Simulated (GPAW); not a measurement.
# Energy-loss spectra of LiH at finite momentum

Wanted: the plasmon energy of LiH and how it moves with q. The cell comes from an older database entry, whose edges can differ from later determinations, mostly by under a per cent.

Program: GPAW 26.7.0. Level of theory: DFT, LDA, plane-wave PAW (GPAW data sets), scalar-relativistic, RPA, finite momentum transfer. Results are calculated unless marked as measured.

This is a report of a sequence of runs, with most program output left out.

The database entry behind the starting cell differs from later determinations by our own check (the deuteride, about 0.2 % short), so it need not match the best structure at ambient conditions.

### 1. Starting point

The structure is cubic, space group Fm-3m (No. 225). The conventional cell has a = 4.074 Å, b = 4.074 Å, c = 4.074 Å, α = 90.00°, β = 90.00°, γ = 90.00°. Nearest to Li lie 6 H at 2.04 Å. H has 6 Li at 2.04 Å nearest. Farther neighbours are not listed.

### 2. Ground state

The self-consistent density comes first; it also tells whether there is a gap, which decides the occupations and the need for a Drude term.

This step: DFT, LDA, plane-wave PAW (GPAW data sets), scalar-relativistic, ground state (GPAW 26.7.0).

gs.py reads:

```python
from ase import Atoms
from ase.dft.bandgap import bandgap
from gpaw import GPAW, PW, FermiDirac

atoms = Atoms(['Li', 'H'],
              cell=[[0.000000000000, 2.036750000000, 2.036750000000],
                    [2.036750000000, 0.000000000000, 2.036750000000],
                    [2.036750000000, 2.036750000000, 0.000000000000]],
              scaled_positions=[[0.000000000000, 0.000000000000, 0.000000000000],
                                [0.500000000000, 0.500000000000, 0.500000000000]],
              pbc=[True, True, True])
atoms.calc = GPAW(mode=PW(450), xc='LDA', kpts={'size': (9, 9, 9), 'gamma': True},
                  occupations=FermiDirac(0.05), maxiter=150, txt='gs.txt')
print('energy (eV)', atoms.get_potential_energy())
print('Fermi level (eV)', atoms.calc.get_fermi_level())
print('valence electrons', atoms.calc.get_number_of_electrons())
print('gap (eV)', bandgap(atoms.calc, output=None)[0])
print('direct gap (eV)', bandgap(atoms.calc, direct=True, output=None)[0])
atoms.calc.write('gs.gpw')
```

The run is started by

```
OMP_NUM_THREADS=1 python gs.py
```

Wall time 2 s (1 thread of Arm Neoverse V2, shared host); peak memory 0.11 GiB.

Read-outs, printed or worked out from the files:

```
energy                 : -6.419 eV
Fermi energy           : 0.5393 eV
gap on the k-mesh      : 2.919 eV
direct gap on the mesh : 2.919 eV
electrons              : 2
```

There is a gap, 2.92 eV on this mesh (points off the mesh can give less).

### 3. Bands for the response

The response needs many more empty bands than the density does.

This step: DFT, LDA, plane-wave PAW (GPAW data sets), scalar-relativistic, bands at fixed density (GPAW 26.7.0).

nscf.py reads:

```python
from ase.dft.bandgap import bandgap
from gpaw import GPAW, FermiDirac

calc = GPAW('gs.gpw').fixed_density(kpts={'size': (16, 16, 16), 'gamma': True}, nbands=19, convergence={'bands': 13},
                                    occupations=FermiDirac(0.001), txt='nscf.txt')
print('gap (eV)', bandgap(calc, output=None)[0])
print('direct gap (eV)', bandgap(calc, direct=True, output=None)[0])
print('top band over the Fermi level (eV)', min(calc.get_eigenvalues(kpt=k)[12] for k in range(len(calc.get_ibz_k_points()))) - calc.get_fermi_level())
calc.write('full.gpw', mode='all')
```

The run is started by

```
OMP_NUM_THREADS=1 python nscf.py
```

Wall time 11 s (1 thread); peak memory 0.14 GiB.

Numbers from this step:

```
gap on the k-mesh      : 2.626 eV
direct gap on the mesh : 2.626 eV
```

### 4. Loss at finite momentum

At finite momentum transfer the loss function −Im 1/ε shows plasmons and single-particle transitions.

This step: DFT, LDA, plane-wave PAW (GPAW data sets), scalar-relativistic, RPA, finite momentum transfer (GPAW 26.7.0).

eels.py reads:

```python
import numpy as np
from gpaw.response.df import DielectricFunction

df = DielectricFunction('full.gpw', frequencies={'type': 'nonlinear', 'domega0': 0.03, 'omega2': 8},
                        ecut=80,
                        eta=0.15,
                        nbands=13,
                        txt='df.txt')
for i, q_c in enumerate([[0.0000000000, 0.0625000000, 0.0000000000], [0.0000000000, 0.1250000000, 0.0000000000], [0.0000000000, 0.1875000000, 0.0000000000], [0.0000000000, 0.3750000000, 0.0000000000], [0.0000000000, 0.5000000000, 0.0000000000]]):
    df.get_eels_spectrum(xc='RPA', q_c=np.array(q_c), filename=f'eels_{i}.csv')
```

The run is started by

```
OMP_NUM_THREADS=1 python eels.py
```

Elapsed: 12 s, on 1 thread; peak memory 0.17 GiB.

Numbers from this step:

- centre of weight of the strongest loss peak in the window: 15.19 eV

The momentum lies along (0.58, -0.58, 0.58); shown as far as the bands summed reach, 29 eV. The loss function −Im 1/ε(q,E) by energy loss; read off at these points:

```tsv
energy loss (eV)	q = 0.17 Å⁻¹	q = 0.33 Å⁻¹	q = 0.50 Å⁻¹	q = 1.00 Å⁻¹	q = 1.34 Å⁻¹
0.0	0	0	0	0	0
1.0	0.00242	0.00208	0.00175	0.00109	8.3e-4
2.0	0.00650	0.00511	0.00403	0.00236	0.00179
3.0	0.0556	0.0174	0.00881	0.00418	0.00315
4.0	0.118	0.110	0.0726	0.00786	0.00588
5.0	0.141	0.156	0.154	0.0369	0.0243
6.0	0.181	0.158	0.161	0.177	0.120
7.0	0.189	0.194	0.183	0.192	0.204
8.0	0.234	0.237	0.223	0.199	0.184
9.0	0.388	0.388	0.343	0.217	0.212
10.0	0.692	0.653	0.529	0.300	0.242
11.0	0.890	0.838	0.793	0.476	0.326
12.0	0.950	0.939	0.815	0.566	0.368
13.0	1.25	1.18	1.07	0.513	0.336
14.0	1.66	1.58	1.40	0.742	0.449
15.0	2.31	2.27	2.00	1.02	0.567
15.1	2.20	2.33	2.10	1.05	0.587
16.0	2.21	2.11	2.14	1.56	0.915
17.0	1.43	1.43	1.69	1.63	1.15
17.5	1.14	1.27	1.23	1.77	1.08
18.0	1.00	0.978	1.16	1.16	0.941
19.0	0.642	0.618	0.736	0.859	0.703
20.0	0.356	0.364	0.499	0.856	0.677
21.0	0.248	0.263	0.293	0.543	0.679
22.0	0.221	0.247	0.251	0.390	0.560
23.0	0.138	0.143	0.164	0.329	0.525
24.0	0.123	0.126	0.151	0.353	0.548
25.0	0.111	0.116	0.158	0.298	0.447
26.0	0.105	0.112	0.135	0.227	0.371
27.0	0.108	0.105	0.126	0.175	0.310
28.0	0.0980	0.101	0.112	0.150	0.196
29.0	0.0774	0.0776	0.0860	0.111	0.172
```

The loss function −Im 1/ε(q,E) (q = 0.17 Å⁻¹) has its highest peak at 15.0 eV.

### 5. Loss with ALDA

The adiabatic LDA kernel adds short-range exchange and correlation to the response; in crystals it binds no excitons.

This step: DFT, LDA, plane-wave PAW (GPAW data sets), scalar-relativistic, linear-response TDDFT with the ALDA kernel, finite momentum transfer (GPAW 26.7.0).

eels.py reads:

```python
import numpy as np
from gpaw.response.df import DielectricFunction

df = DielectricFunction('full.gpw', frequencies={'type': 'nonlinear', 'domega0': 0.03, 'omega2': 8},
                        ecut=80,
                        eta=0.15,
                        nbands=13,
                        txt='df.txt')
for i, q_c in enumerate([[0.0000000000, 0.2500000000, 0.0000000000], [0.0000000000, 0.5000000000, 0.0000000000]]):
    df.get_eels_spectrum(xc='ALDA', q_c=np.array(q_c), filename=f'eels_{i}.csv')
```

The run is started by

```
OMP_NUM_THREADS=1 python eels.py
```

Wall time 5.1 s (1 thread); peak memory 0.18 GiB.

Numbers from this step:

| Item | Value |
| --- | --- |
| centre of weight of the strongest loss peak in the window | 15.57 eV |

The loss function −Im 1/ε(q,E) has structure finer than the step of the table below, so its rows give means over 1 eV, whole bins alone (the curve runs from 0 to 29.3 eV). Peaks (eV: height): q = 0.67 Å⁻¹ 15.7: 2.32; q = 1.34 Å⁻¹ 11.3: 0.592, 16.5: 1.62.

The momentum lies along (0.58, -0.58, 0.58); shown as far as the bands summed reach, 29 eV. Table of loss function −Im 1/ε(q,E) by energy loss; means over each step:

```tsv
energy loss (eV)	q = 0.67 Å⁻¹	q = 1.34 Å⁻¹
1	0.00161	0.00106
2	0.00359	0.00231
3	0.00697	0.00414
4	0.0273	0.00830
5	0.137	0.0402
6	0.198	0.156
7	0.192	0.233
8	0.220	0.245
9	0.319	0.278
10	0.487	0.363
11	0.753	0.471
12	0.765	0.461
13	1.01	0.412
14	1.54	0.656
15	2.16	0.944
16	2.22	1.30
17	1.62	1.23
18	1.05	0.936
19	0.689	0.722
20	0.413	0.634
21	0.312	0.522
22	0.239	0.508
23	0.178	0.492
24	0.170	0.476
25	0.163	0.373
26	0.139	0.312
27	0.114	0.263
28	0.0911	0.178
```

### 6. Outcome

* centre of weight of the strongest loss peak in the window (loss at finite momentum, q = 0.17 per Å): 15.2 eV
* centre of weight of the strongest loss peak in the window (loss with ALDA, q = 0.67 per Å): 15.6 eV

In words: At q = 0.17 Å⁻¹ the loss function has distinct maxima near 14.9 eV and 15.6 eV. Loss at finite momentum: the centre of weight of the main loss peak, taken over the points above half height, moves from 15.2 eV at q = 0.17 Å⁻¹ to 17.4 eV at 1.34 Å⁻¹. Heights and fine structure depend on the k-mesh and the broadening typed. The window ends at 29 eV, and stronger loss can lie above it. Excitons are missing, and the LDA gap sets the onset of loss too low as a rule.

[Machine, clock and banner lines and Python warnings are left out of the logs.]

[Logs are printed without paths, hosts, clocks, repeated set-up lines and the standing remarks that a program may print on its own settings, such as how far it seeks lower states.]

[Hosts, paths, dates, database ids (printed as entryN), source tags and the programs' standing remarks are cut or masked in the printed files.]
